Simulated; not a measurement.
# Effective band structure of Sc2BC2 with N on a C site

Wanted: the spectral function A(k,E) of Sc2BC2 with N on a C site along the parent's path.

Calculated with an electronic-structure code; DFT, PBE, plane-wave PAW, default files, scalar-relativistic.

This is a report of a sequence of runs, with most program output left out.

## 1. The host crystal

The structure is tetragonal, space group I4/mmm (No. 139). Conventional cell: a = 3.326 Å, b = 3.326 Å, c = 10.674 Å, α = 90.00°, β = 90.00°, γ = 90.00°. Nearest to Sc lie 5 C at 2.24 to 2.36 Å and 4 B at 2.86 Å. C has 1 B at 1.47 Å and 5 Sc at 2.24 to 2.36 Å nearest. Nearest to B lie 2 C at 1.47 Å and 8 Sc at 2.86 Å. Farther neighbours are not listed.

## 2. The host crystal

The perfect host is the reference for the supercell.

Contents of input.yaml:

```yaml
crystal:
  lattice:
    - [-1.66295, 1.66295, 5.33705]
    - [1.66295, -1.66295, 5.33705]
    - [1.66295, 1.66295, -5.33705]
  atoms:
    - { symbol: Sc, position: [0.65241, 0.65241, 0.0] }
    - { symbol: Sc, position: [0.34759, 0.34759, 0.0] }
    - { symbol: C, position: [0.86184, 0.86184, 0.0] }
    - { symbol: C, position: [0.13816, 0.13816, 0.0] }
    - { symbol: B, position: [0.0, 0.0, 0.0] }
kpoints:
  mp_grid: { grid: [10, 10, 10] }
scf:
  occupations: { method: fermi_dirac, width: 0.05 }
  n_extra_bands: 4
hamiltonian:
  xc: pbe
  pseudopotentials: { kind: paw }
output:
  forces: true
  stress: true
```

Started as:

```
$ dft run input.yaml --threads 2 --pin off --max-ram 6144MiB --backend cpu --events-out ev --progress --plain --runs-dir out
```

Run time: 3.7 s. Hardware: 2 threads of Arm Neoverse V1, shared host; peak memory 0.4 GiB; 7.1 s of CPU time.

Numbers from this step:

```yaml
free_energy: -4932.3135 eV
energy_at_zero_smearing: -4932.3056 eV
smearing_term_ts: 0.01570 eV
fermi_energy: 11.25 eV
symmetry_operations: 16
pressure: 1.350 GPa
```

The largest force, 0.29 eV/Å, shows that the atoms would still move at this level, mesh and basis.

## 3. Relaxing the atoms

System of this step: Sc8B4C7N. The cell holds 20 atoms: 8 Sc, 7 C, 1 N and 4 B. Its edges and angles: a = 4.704 Å, b = 7.493 Å, c = 7.493 Å, α = 102.2°, β = 71.7°, γ = 108.3°. It derives from Sc2BC2. How the cell was made: dopant; site: C; dopant: N. Nearest the centre at fractional (0.138, 0.138, 0.862): N15 at 0.00 Å, B19 at 1.47 Å, Sc7 at 2.24 Å, Sc2 at 2.36 Å, Sc1 at 2.36 Å, Sc4 at 2.36 Å, C11 at 2.95 Å, C16 at 3.33 Å.

Atoms near a foreign or missing neighbour move off the ideal sites, so they are relaxed first.

Contents of input.yaml:

```yaml
crystal:
  lattice:
    - [3.3259, 3.3259, 0.0]
    - [1.66295, -4.98885, 5.33705]
    - [4.98885, -1.66295, -5.33705]
  atoms:
    - { symbol: Sc, position: [0.65241, 0.15241, 0.84759] }
    - { symbol: Sc, position: [0.15241, 0.40241, 0.09759] }
    - { symbol: Sc, position: [0.65241, 0.65241, 0.34759] }
    - { symbol: Sc, position: [0.15241, 0.90241, 0.59759] }
    - { symbol: Sc, position: [0.34759, 0.84759, 0.15241] }
    - { symbol: Sc, position: [0.84759, 0.09759, 0.40241] }
    - { symbol: Sc, position: [0.34759, 0.34759, 0.65241] }
    - { symbol: Sc, position: [0.84759, 0.59759, 0.90241] }
    - { symbol: C, position: [0.86184, 0.36184, 0.63816] }
    - { symbol: C, position: [0.36184, 0.61184, 0.88816] }
    - { symbol: C, position: [0.86184, 0.86184, 0.13816] }
    - { symbol: C, position: [0.36184, 0.11184, 0.38816] }
    - { symbol: C, position: [0.13816, 0.63816, 0.36184] }
    - { symbol: C, position: [0.63816, 0.88816, 0.61184] }
    - { symbol: "N", position: [0.13816, 0.13816, 0.86184], spin: 0.3 }
    - { symbol: C, position: [0.63816, 0.38816, 0.11184] }
    - { symbol: B, position: [0.0, 0.5, 0.5] }
    - { symbol: B, position: [0.5, 0.75, 0.75] }
    - { symbol: B, position: [0.0, 0.0, 0.0] }
    - { symbol: B, position: [0.5, 0.25, 0.25] }
magnetization:
  spin_polarized: true
kpoints:
  mp_grid: { grid: [8, 8, 8] }
scf:
  occupations: { method: fermi_dirac, width: 0.05 }
  n_extra_bands: 22
hamiltonian:
  xc: pbe
  pseudopotentials: { kind: paw }
output:
  forces: true
relax:
  f_tol: 0.04
  max_steps: 40
```

Wall time 13 min (2 threads); peak memory 2.7 GiB.

Step by step:

```
step  energy less that of the first step (eV)  largest force component (eV/Å)
   1                                   0.0000                          1.1180
   2                                  -0.0597                          0.6857
   3                                  -0.0740                          0.1368
   4                                  -0.0757                          0.0197
```

Forces are held to the 4 operations that the run works with; a distortion that breaks them can't arise in this run.

The atoms that moved most (Å):

```
atom      dx      dy      dz  length
 C11   0.000   0.000   0.046   0.046
 B19   0.000   0.000   0.045   0.045
  C9   0.000   0.000  -0.030   0.030
 C12   0.009  -0.009  -0.024   0.027
 C10  -0.009   0.009  -0.024   0.027
 Sc2   0.014  -0.014   0.001   0.020
 Sc4  -0.014   0.014   0.001   0.020
 C16  -0.012   0.012   0.008   0.019
```

Numbers from this step:

```
free energy             : -19864.3304 eV
energy at zero smearing : -19864.3019 eV
smearing term TS        : 0.05697 eV
Fermi energy            : 11.37 eV
symmetry operations     : 4
```

The relaxation ends 3.8 meV an atom lower, with a largest force component of 0.020 eV/Å. The starting moments have collapsed: the run ends non-magnetic.

## 4. Unfolding onto the small cell

The supercell folds the bands of 4 small cells together. Projecting each state on the small cell's wave vectors undoes that and gives the initial-state part of what angle-resolved photoemission maps, without matrix elements.

Contents of input.yaml:

```yaml
crystal:
  lattice:
    - [3.3259, 3.3259, 0.0]
    - [1.66295, -4.98885, 5.33705]
    - [4.98885, -1.66295, -5.33705]
  atoms:
    - { symbol: Sc, position: [0.6523981688, 0.1523981688, 0.8476018312] }
    - { symbol: Sc, position: [0.1525050355, 0.4045890358, 0.0995789648] }
    - { symbol: Sc, position: [0.6525189951, 0.6525189951, 0.3474810049] }
    - { symbol: Sc, position: [0.1525050355, 0.9004210352, 0.5954109642] }
    - { symbol: Sc, position: [0.3482279665, 0.8482279665, 0.1517720335] }
    - { symbol: Sc, position: [0.8478686247, 0.0989465612, 0.4032093119] }
    - { symbol: Sc, position: [0.346386854, 0.346386854, 0.653613146] }
    - { symbol: Sc, position: [0.8478686247, 0.5967906881, 0.9010534388] }
    - { symbol: C, position: [0.8590485732, 0.3590485732, 0.6409514268] }
    - { symbol: C, position: [0.3595524409, 0.6082541882, 0.8891493065] }
    - { symbol: C, position: [0.8661137186, 0.8661137186, 0.1338862814] }
    - { symbol: C, position: [0.3595524409, 0.1108506935, 0.3917458118] }
    - { symbol: C, position: [0.1384522097, 0.6384522097, 0.3615477903] }
    - { symbol: C, position: [0.6389143348, 0.8907660175, 0.6129373479] }
    - { symbol: "N", position: [0.1378358451, 0.1378358451, 0.8621641549], spin: 0.3 }
    - { symbol: C, position: [0.6389143348, 0.3870626521, 0.1092339825] }
    - { symbol: B, position: [-0.0010960793, 0.4989039207, 0.5010960793] }
    - { symbol: B, position: [0.4991148415, 0.7503525385, 0.7521228554] }
    - { symbol: B, position: [0.0042031936, 0.0042031936, -0.0042031936] }
    - { symbol: B, position: [0.4991148415, 0.2478771446, 0.2496474615] }
magnetization:
  spin_polarized: true
kpoints:
  mp_grid: { grid: [8, 8, 8] }
scf:
  occupations: { method: fermi_dirac, width: 0.05 }
  n_extra_bands: 22
hamiltonian:
  xc: pbe
  pseudopotentials: { kind: paw }
output:
  forces: true
  stress: true
  dos:
    projected:
      site_lists:
        Sc: [0, 1, 2, 3, 4, 5, 6, 7]
        C: [8, 9, 10, 11, 12, 13, 15]
        "N": [14]
        B: [16, 17, 18, 19]
    de: 0.05
    e_range: [-30, 12]
    method: { smearing: { sigma: 0.1, scheme: gaussian } }
  eigenstates:
    kpoints:
      - [0.0, 0.0, 0.0]
      - [0.08333333, -0.04166667, 0.04166667]
      - [0.16666667, -0.08333333, 0.08333333]
      - [0.25, -0.125, 0.125]
      - [0.33333333, -0.16666667, 0.16666667]
      - [0.41666667, -0.20833333, 0.20833333]
      # [... 35 more points ...]
      - [0.39502575, -0.30248713, 0.09253862]
      - [0.451458, -0.274271, 0.177187]
    e_range: [-9.0, 4.0]
    unfold: { supercell_matrix: [[1, 1, 2], [-1, 1, -1], [-1, 1, 1]] }
```

It took 10 min on 2 threads; peak memory 2.6 GiB; 20 min of CPU time.

Numbers from this step:

| Property | Result |
| --- | --- |
| pressure | -0.8461 GPa |
| zero of energy | Fermi level |
| share of occupied states in no projected shell | 0.0037 of the occupied states in the window |
| DOS at the Fermi level | 6.948 states/eV/cell |

A(k,E), total, spin up over k along the path and E. Zero: Fermi level.

Ten even steps from '_' (0.02 eV⁻¹) to '@' (3.19 eV⁻¹), each cell a mean:
```
----##%%++--::----..::----==%%@@@@##++------==**####--==####
@@@@**%%++::::....______..::**%%%%##**%%%%**==++##++==++--++
====##**==::..........::------::==%%##====##====------::====
..--++--==++====------::..--____..--==::..::@@%%++++--++--..
====::__..::--==--..____::..________--====++**##%%##**::____
==++::....____....::::--::________::==++====::::::::::..____
%%--::----::______==**++--::....--::::==@@##**####**----....
**==____..::::....::......::----..__::++******++++**--..----
..==--______::==--..______________::----............==--....
::::++--....::----::..........::--::--::::----==--::::==--::
++==::==++++==----==++++--------::--==++++++==--====--------
--==++------------------==------==++====--::......::::--====
::--++**++==------======++****##**====--::::....__..::..::--
____..--====----==========--------::::......::......::::..::
____..::--==++++++++++==::::::::::::..______..::------++++++
......::--==============----------............::------------
....::................::----::::::::::................::::..
______....______________..::----....____________________..::
........____________________..................____________..
____________________________________________________________
____________________________________________________________
____________________________________________________________
```
Columns: k along the path (Å⁻¹) from 0 to 5.01 (not evenly spaced); rows upwards: E (eV) from -8.7 to 3.59.

A(k,E), total, spin dn over k along the path and E. Zero: Fermi level.

Ten even steps from '0' (0.02 eV⁻¹) to '9' (3.19 eV⁻¹), each cell a mean:
```
337853233123348997533346773477
996852211000126887688645754535
447642111112333248744744333244
135345443332130013421298553531
442012343100210000344567876200
452110011223200002454422222100
832332000465321132249767763311
640012211211123310256665563133
143000243100000002331111114311
225311233211111232322334322432
542455433455333323455543443333
345333333333433345443211122344
235654333444566764432211012123
001344334444433332211121112212
001234555554222222100012333555
111234444444333331111112333333
112111111112332222211111111221
000110000000123311000000000012
111100000000001111111110000001
000000000000000000000000000000
000000000000000000000000000000
000000000000000000000000000000
```
Columns: k along the path (Å⁻¹) from 0 to 5.01 (not evenly spaced); rows upwards: E (eV) from -8.7 to 3.59.

Peaks of A(k,E) at the labelled points: for each region the eleven nearest the zero at most, each over 6 % of that point's highest, less those above the energy where the solved bands run out; weight and spread sum the levels within three half widths or 0.3 eV, so near peaks share levels. Peaks of the spectral function, the first 40 of 58 rows:

```csv
point,weight on,E (eV),A (1/eV),weight near the peak,rms spread of levels (eV)
Γ,total,-6.66,1.73,1.022,0
Γ,total,-5.58,1.784,1.025,0.02
Γ,total,-4.92,0.705,0.351,0.23
Γ,total,-3.14,2.621,2.201,0.235
Γ,total,-2.18,5.028,3.29,0.167
Γ,total,-1.56,1.603,0.529,0.077
Γ,total,-0.26,7.895,7.639,0.238
Γ,total,0.18,4.982,7.106,0.227
Γ,total,0.96,3.911,2.055,0.01
Γ,total,2.62,8.404,6.02,0.101
Γ,total,3.64,3.741,2.36,0.142
X,total,-4.96,4.079,3.773,0.266
X,total,-4.38,4.103,4.835,0.335
X,total,-3.74,2.388,4.034,0.439
X,total,-3.24,3.179,2.848,0.301
X,total,-2.42,2.836,2.18,0.261
X,total,-1.52,3.658,3.716,0.209
X,total,-1.2,3.911,3.625,0.187
X,total,-0.08,0.567,0.145,0.067
X,total,1.04,3.488,1.961,0.016
X,total,1.68,3.545,2.005,0.039
X,total,3.22,3.363,2.301,0.168
P,total,-6.58,0.574,0.272,0
P,total,-4.94,3.45,4.633,0.313
P,total,-4.46,4.767,5.312,0.333
P,total,-4.08,3.41,4.342,0.324
P,total,-3.32,2.921,2.114,0.188
P,total,-2.62,2.375,3.703,0.26
P,total,-2.16,4.25,3.654,0.225
P,total,0.06,5.561,4.009,0.165
P,total,1.84,3.294,2.009,0.063
N,total,-6.1,3.215,2.354,0.205
N,total,-5.22,2.712,1.735,0.115
N,total,-4.16,1.898,1.685,0.268
N,total,-3.38,5.434,4.737,0.189
N,total,-2.14,2.745,2.261,0.242
N,total,-0.48,3.274,1.983,0.02
N,total,2.92,6.984,6.847,0.237
M,total,-6.56,1.07,0.596,0
M,total,-5.32,2.523,2.466,0.26
```

The DOS has structure finer than the step of the table below, so its rows give means over 2 eV, whole bins alone (the curve runs from -29.8 to 3.38 eV). Peaks (eV: height): total -27.4: 88.7, -10.6: 13.0, -3.3: 15.6; C 2p -4.2: 4.59, -3.3: 8.26, -2.9: 7.17, -2.0: 7.57; Sc 3d -2.0: 3.71, -0.3: 5.28; B 2p -10.6: 4.44, -4.2: 1.94, -3.3: 2.47, -0.4: 1.67; C 2s -11.7: 5.58, -10.6: 6.61, -5.0: 0.993.

* holds the states left over by the projection beside any projected weight of its own. Table of DOS by E, zero at the Fermi level; means over each step; 7 of 11 lines; values in states/eV/cell:

| E (eV) | total | C 2p | Sc 3d | B 2p | C 2s | N 2p | Sc 4s |
| --- | --- | --- | --- | --- | --- | --- | --- |
| -28 | 24.0 | 0.208 | 0.0551 | 0.0657 | 0.0629 | 0.0208 | 0.0581 |
| -26 | 2.3e-4 | 0 | 0 | 0 | 0 | 0 | 0 |
| -24 | 0 | 0 | 0 | 0 | 0 | 0 | 0 |
| -22 | 0 | 0 | 0 | 0 | 0 | 0 | 0 |
| -20 | 0 | 0 | 0 | 0 | 0 | 0 | 0 |
| -18 | 0 | 0 | 0 | 0 | 0 | 0 | 0 |
| -16 | 1.00 | 0.00646 | 0.0549 | 0.128 | 0.00596 | 0.0261 | 0.0613 |
| -14 | 0 | 0 | 0 | 0 | 1.6e-5 | 0 | 1.4e-5 |
| -12 | 4.47 | 0.297 | 0.336 | 0.379 | 2.04 | 0.00878 | 0.431 |
| -10 | 2.53 | 0.0441 | 0.210 | 0.861 | 1.27 | 0.00117 | 0.0792 |
| -8 | 0 | 0 | 0 | 0 | 0 | 1.9e-5 | 2.3e-6 |
| -6 | 4.91 | 1.38 | 0.692 | 0.699 | 0.267 | 1.08 | 0.376 |
| -4 | 10.6 | 4.97 | 1.90 | 1.83 | 0.461 | 0.701 | 0.401 |
| -2 | 7.95 | 4.64 | 2.16 | 0.574 | 0.0799 | 0.228 | 0.0866 |
| 0 | 5.53 | 0.996 | 3.43 | 0.726 | 0.0305 | 0.0692 | 0.0881 |
| 2 | 9.48 | 0.795 | 7.52 | 0.431 | 0.0752 | 0.117 | 0.252 |

Simulated valence spectra by photon energy, shown to 13 eV, since a deeper line would dwarf them at some energies; the 100 % can be that line's tail at the edge; this run's widths, added to any smearing of the DOS itself: Gaussian 0.45 eV, Lorentzian 0.1 eV plus 0.08 an eV of depth. Table of intensity by binding energy, zero at the Fermi level; values in % of the maximum within 13 eV:

| binding energy (eV) | 21.2 eV | 100 eV | 600 eV | 1486.7 eV | 9251.7 eV |
| --- | --- | --- | --- | --- | --- |
| -1.0 | 1.83 | 2.79 | 4.04 | 3.51 | 2.01 |
| -0.5 | 3.70 | 6.11 | 5.74 | 4.28 | 2.36 |
| 0.0 | 28.3 | 54.7 | 29.2 | 13.5 | 5.45 |
| 0.5 | 47.2 | 83.3 | 42.3 | 18.4 | 6.21 |
| 1.0 | 34.2 | 46.2 | 23.8 | 11.8 | 5.01 |
| 1.5 | 51.1 | 58.8 | 28.9 | 14.5 | 7.14 |
| 2.0 | 80.7 | 87.8 | 41.8 | 20.9 | 12.0 |
| 2.5 | 82.7 | 84.4 | 42.3 | 23.8 | 18.5 |
| 3.0 | 97.3 | 97.9 | 51.5 | 31.0 | 26.7 |
| 3.5 | 95.6 | 94.4 | 54.0 | 36.1 | 35.6 |
| 4.0 | 76.3 | 75.7 | 48.5 | 36.5 | 42.1 |
| 4.5 | 68.6 | 71.5 | 52.2 | 42.6 | 51.8 |
| 5.0 | 65.1 | 72.9 | 57.6 | 48.7 | 59.3 |
| 5.5 | 49.2 | 55.7 | 45.6 | 39.8 | 51.0 |
| 6.0 | 30.8 | 35.6 | 30.2 | 26.9 | 34.6 |
| 6.5 | 22.2 | 29.7 | 28.1 | 25.2 | 27.8 |
| 7.0 | 12.3 | 17.7 | 19.6 | 17.9 | 17.5 |
| 7.5 | 5.18 | 8.28 | 12.7 | 12.1 | 10.3 |
| 8.0 | 3.23 | 6.16 | 11.9 | 11.5 | 9.18 |
| 8.5 | 2.62 | 6.06 | 13.0 | 12.8 | 10.1 |
| 9.0 | 2.65 | 7.25 | 15.9 | 15.7 | 12.8 |
| 9.5 | 3.56 | 10.7 | 22.5 | 22.3 | 19.1 |
| 10.0 | 6.85 | 20.3 | 39.6 | 39.3 | 35.7 |
| 10.5 | 13.5 | 40.1 | 74.2 | 73.7 | 69.7 |
| 11.0 | 12.8 | 49.8 | 91.5 | 91.2 | 88.6 |
| 11.5 | - | 53.5 | 98.6 | 98.5 | 97.4 |
| 12.0 | - | 48.3 | 91.5 | 92.3 | 94.6 |
| 12.5 | - | 30.4 | 61.8 | 63.3 | 66.6 |

[end of part 1 of 2]

[Logs are printed without paths, hosts, clocks, repeated set-up lines and the standing remarks that a program may print on its own settings, such as how far it seeks lower states.]

[Hosts, paths, dates, database ids (printed as entryN), source tags and the programs' standing remarks are cut or masked in the printed files.]

[Maps of the electrostatic potential energy from the program leave out the sawtooth potential of an applied field or a dipole correction, so their vacuum need not be flat; work functions include it.]
